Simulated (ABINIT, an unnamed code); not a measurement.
# MgF2 (Sellaite): G0W0 with ABINIT, start to end, part 3 of 3

How does a plane-wave GW calculation on MgF2 (Sellaite) run from the first input to the gap?

ABINIT 10.8.3; PBEsol and many-body steps on it, plane waves. Known limits of the many-body steps: not at the basis limit; coarse k mesh.

So far. Step 4 (Empty states on the mesh, 2×2×4 mesh, 138 bands): On this mesh the gap is 6.970 eV. Step 5 (Screening, 2×2×4 mesh, 130 bands, screening to 176.9 eV): Local fields lower ε∞ by 5 %. On a Γ-centred mesh this coarse the value itself is usually too large, while a short band sum pulls it down.

## Step 6: Self-energy, 2×2×4 mesh, 130 bands, screening to 176.9 eV

The self-energy is evaluated for the states that the input lists, and the levels follow from it, in one-shot runs by the linearised quasiparticle equation.

This step: G0W0 on PBEsol, plane waves, norm-conserving pseudopotentials.

Contents of run.abi:

```
acell 3*1.0 Angstrom
rprim 
  4.625000000000 0.000000000000 0.000000000000
  0.000000000000 4.625000000000 0.000000000000
  0.000000000000 0.000000000000 3.052000000000
ntypat 2
znucl 12 9
natom 6
typat 1 1 2 2 2 2
xred 
  0.000000000000 0.000000000000 0.000000000000
  0.500000000000 0.500000000000 0.500000000000
  0.303000000000 0.303000000000 0.000000000000
  0.197000000000 0.803000000000 0.500000000000
  0.697000000000 0.697000000000 0.000000000000
  0.803000000000 0.197000000000 0.500000000000
pp_dirpath "pseudos"
pseudos "Mg.upf, F.upf"
ecut 38
ngkpt 2 2 4
nshiftk 1
shiftk 0 0 0
kptopt 1
chksymbreak 0
istwfk *1
occopt 1
irdwfk 1
optdriver 4
nband 130
gwcalctyp 0
ecutsigx 38
symsigma 1
nkptgw 1
kptgw 
  0.0000000000 0.0000000000 0.0000000000
bdgw 
  22 27
ecuteps 6.5
irdscr 1
ppmodel 1
indata_prefix "in"
outdata_prefix "out"
tmpdata_prefix "tmp"
```

Started as:

```sh
$ OMP_NUM_THREADS=1 mpirun -n 4 abinit run.abi > log
```

Numbers of over 12 decimals in the logs are rounded to 6 here.

The log of the run:

```text
.Version 10.8.3 of ABINIT. v10.8.2 released Aug 2026.

 Symmetries : space group P4_2/m n m (#136); Bravais tP (primitive tetrag.)
[... echo of the input left out ...]
== DATASET  1 ==================================================================
-   mpi_nproc: 4, omp_nthreads: 1 (-1 if OMP is not activated)

--- !DatasetInfo
iteration_state: {dtset: 1, }
dimensions: {natom: 6, nkpt: 9, mband: 130, nsppol: 1, nspinor: 1, nspden: 1, mpw: 4960, }
cutoff_energies: {ecut:  38.0, pawecutdg:  -1.0, }
electrons: {nelect:   4.80000000E+01, charge:   0.00000000E+00, occopt:   1.00000000E+00, tsmear:   1.00000000E-02, }

 SIGMA: Calculation of the GW corrections

 Based on a program developped by R.W. Godby, V. Olevano, G. Onida, and L. Reining.
 Incorporated in ABINIT by V. Olevano, G.-M. Rignanese, and M. Torrent.
.Using double precision arithmetic ; gwpc =  8

[... cell and pseudopotentials left out ...]
--------------------------------------------------------------------------------

 ==== K-mesh for the wavefunctions ====
 Number of points in the irreducible wedge :     9
[... list of points left out ...]
 Together with 16 symmetry operations and time-reversal symmetry
 yields    16 points in the full Brillouin Zone.

 ==== Q-mesh for screening function ====
 Number of points in the irreducible wedge :     9
[... list of points left out ...]
 Together with 16 symmetry operations and time-reversal symmetry
 yields    16 points in the full Brillouin Zone.

 vcoul_init : cutoff-mode = AUXILIARY_FUNCTION
 q-points for optical limit:   1
     1)      0.000010    0.000020    0.000030
 setmesh: FFT mesh size selected  =    50x   50x   36
          total number of points  =        90000

 Number of electrons calculated from density =   48.0000; Expected =   48.0000
 average of density, n =  0.108952
 r_s =    1.2988
 omega_plasma =   31.8401 [eV]

 === KS Band Gaps ===
  >>>> For spin  1
   Minimum direct gap =   6.9702 [eV], located at k-point      :   0.0000  0.0000  0.0000
   Fundamental gap    =   6.9702 [eV], Top of valence bands at :   0.0000  0.0000  0.0000
                                       Bottom of conduction at :   0.0000  0.0000  0.0000
 SIGMA fundamental parameters:
 PLASMON POLE MODEL  1
 number of plane-waves for SigmaX                 4905
 number of plane-waves for SigmaC and W            335
 number of plane-waves for wavefunctions          4905
 number of bands                                   130
 number of independent spin polarizations            1
 number of spinorial components                      1
 number of k-points in IBZ                           9
 number of q-points in IBZ                           9
 number of symmetry operations                      16
 number of k-points in BZ                           16
 number of q-points in BZ                           16
 number of frequencies for dSigma/dE                 9
 frequency step for dSigma/dE [eV]                0.25
 number of omega for Sigma on real axis              0
 max omega for Sigma on real axis  [eV]           0.00
 zcut for avoiding poles [eV]                     0.10

 EPSILON^-1 parameters (SCR file):
 dimension of the eps^-1 matrix on file            335
 dimension of the eps^-1 matrix used               335
 number of plane-waves for wavefunctions          4905
 number of bands                                   130
 number of q-points in IBZ                           9
 number of frequencies                               2
 number of real frequencies                          1
 number of imag frequencies                          1

 matrix elements of self-energy operator (all in [eV])

 Perturbative Calculation

--- !SelfEnergy_ee
iteration_state: {dtset: 1, }
kpoint     : [   0.000,    0.000,    0.000, ]
spin       : 1
KS_gap     :    6.970
QP_gap     :   11.208
Delta_QP_KS:    4.237
data: !SigmaeeData |
     Band     E0 <VxcDFT>   SigX SigC(E0)      Z dSigC/dE  Sig(E)    E-E0       E
       22  -0.351 -22.895 -30.677   4.820   0.832  -0.202 -25.360  -2.464  -2.815
       23  -0.351 -22.895 -30.677   4.820   0.832  -0.202 -25.360  -2.464  -2.815
       24  -0.021 -22.939 -30.833   4.918   0.831  -0.203 -25.413  -2.473  -2.494
       25   6.950 -11.307  -6.574  -2.768   0.898  -0.113  -9.543   1.764   8.714
       26  12.066 -10.490  -5.054  -3.065   0.896  -0.116  -8.365   2.125  14.191
       27  12.066 -10.490  -5.054  -3.065   0.896  -0.116  -8.365   2.125  14.191

== END DATASET(S) ==============================================================
================================================================================

 -outvars: echo values of variables after computation  --------
           etotal      0.0000000000E+00
            nband         130
             nkpt           9
          spgroup         136
 [... the other variables as echoed above ...]

 Calculation completed.
```

This step gave:

| Item | Value |
| --- | --- |
| G0W0 gap on the points computed | 11.21 eV |
| starting gap on the mesh | 6.970 eV |
| k of the valence top | 0, 0, 0 |
| k of the conduction bottom | 0, 0, 0 |
| Z at the valence top | 0.831 |
| Z at the conduction bottom | 0.898 |
| least direct G0W0 gap on the computed points | 11.21 eV |

The gap on the mesh goes from 6.97 eV to 11.21 eV, a correction of +4.24 eV.

Limits: finite bands, cutoff and mesh; coarse k mesh. v1 is the top filled band, c1 the lowest empty one. The levels before and after the correction (eV, zero at the valence-band top of each column):

```tsv
	conduction bottom	valence top
Kohn-Sham	6.97	0.00
G0W0	11.21	0.00
```

```tsv
	level	energy (eV)
Kohn-Sham	Γ v3-v2	-0.330
Kohn-Sham	Γ v1	0.000
Kohn-Sham	Γ c1	6.970
Kohn-Sham	Γ c2-c3	12.086
G0W0	Γ v3-v2	-0.321
G0W0	Γ v1	0.000
G0W0	Γ c1	11.208
G0W0	Γ c2-c3	16.685
```

## Step 8: Results

```yaml
pbesol_gap: 6.97 eV, direct
g0w0_gap_on_the_mesh: 11.21 eV
gw_settings: 2×2×4 mesh, 130 bands, screening to 176.9 eV, Godby-Needs plasmon pole
known_limits: not at the basis limit; coarse k mesh
```

In words: G0W0 moves the gap on the mesh from 6.97 eV to 11.21 eV (+4.24 eV), with Z of 0.83 and 0.90 at the edges. Local fields lower the RPA ε∞ on this mesh from 2.07 to 1.97; a Γ-centred mesh this coarse tends to raise both, most where the direct gap is narrow, while a short band sum lowers them. Only 1 of the mesh's irreducible points was corrected, so a valley elsewhere could overtake. The dearest step here is «empty states on the mesh». Bands and cutoff are finite, so the gap is not at the basis limit. The miss can reach some tenths of an eV and take either sign; the mesh is an error of its own. In the G0W0 run levels were corrected at 1 k point alone, so a gap called «on the mesh» is the least over those, and an edge elsewhere would be missed. The 2×2×4 mesh is coarse for this cell, which bears on the long-range parts of exchange and screening.

[Paths, hosts, dates, memory and timing lines, banners, echoed tables and standing remarks are left out of the program output.]

[Logs are printed without paths, hosts, clocks, repeated set-up lines and the standing remarks that a program may print on its own settings, such as how far it seeks lower states.]

[Runs of the session that timed out or met a known fault of the program may be left out.]

[Hosts, paths, dates, database ids (printed as entryN), source tags and the programs' standing remarks are cut or masked in the printed files.]

[G0W0 gaps are taken among the corrected bands and points alone; a level outside them can change the order at an edge.]

[Where the unnamed code stands beside ABINIT at settings called matched, ABINIT's density can come from a denser mesh and the files from another edition; pairs whose starting gaps differed by over 0.03 eV were left out, so agreement reads better than it is.]
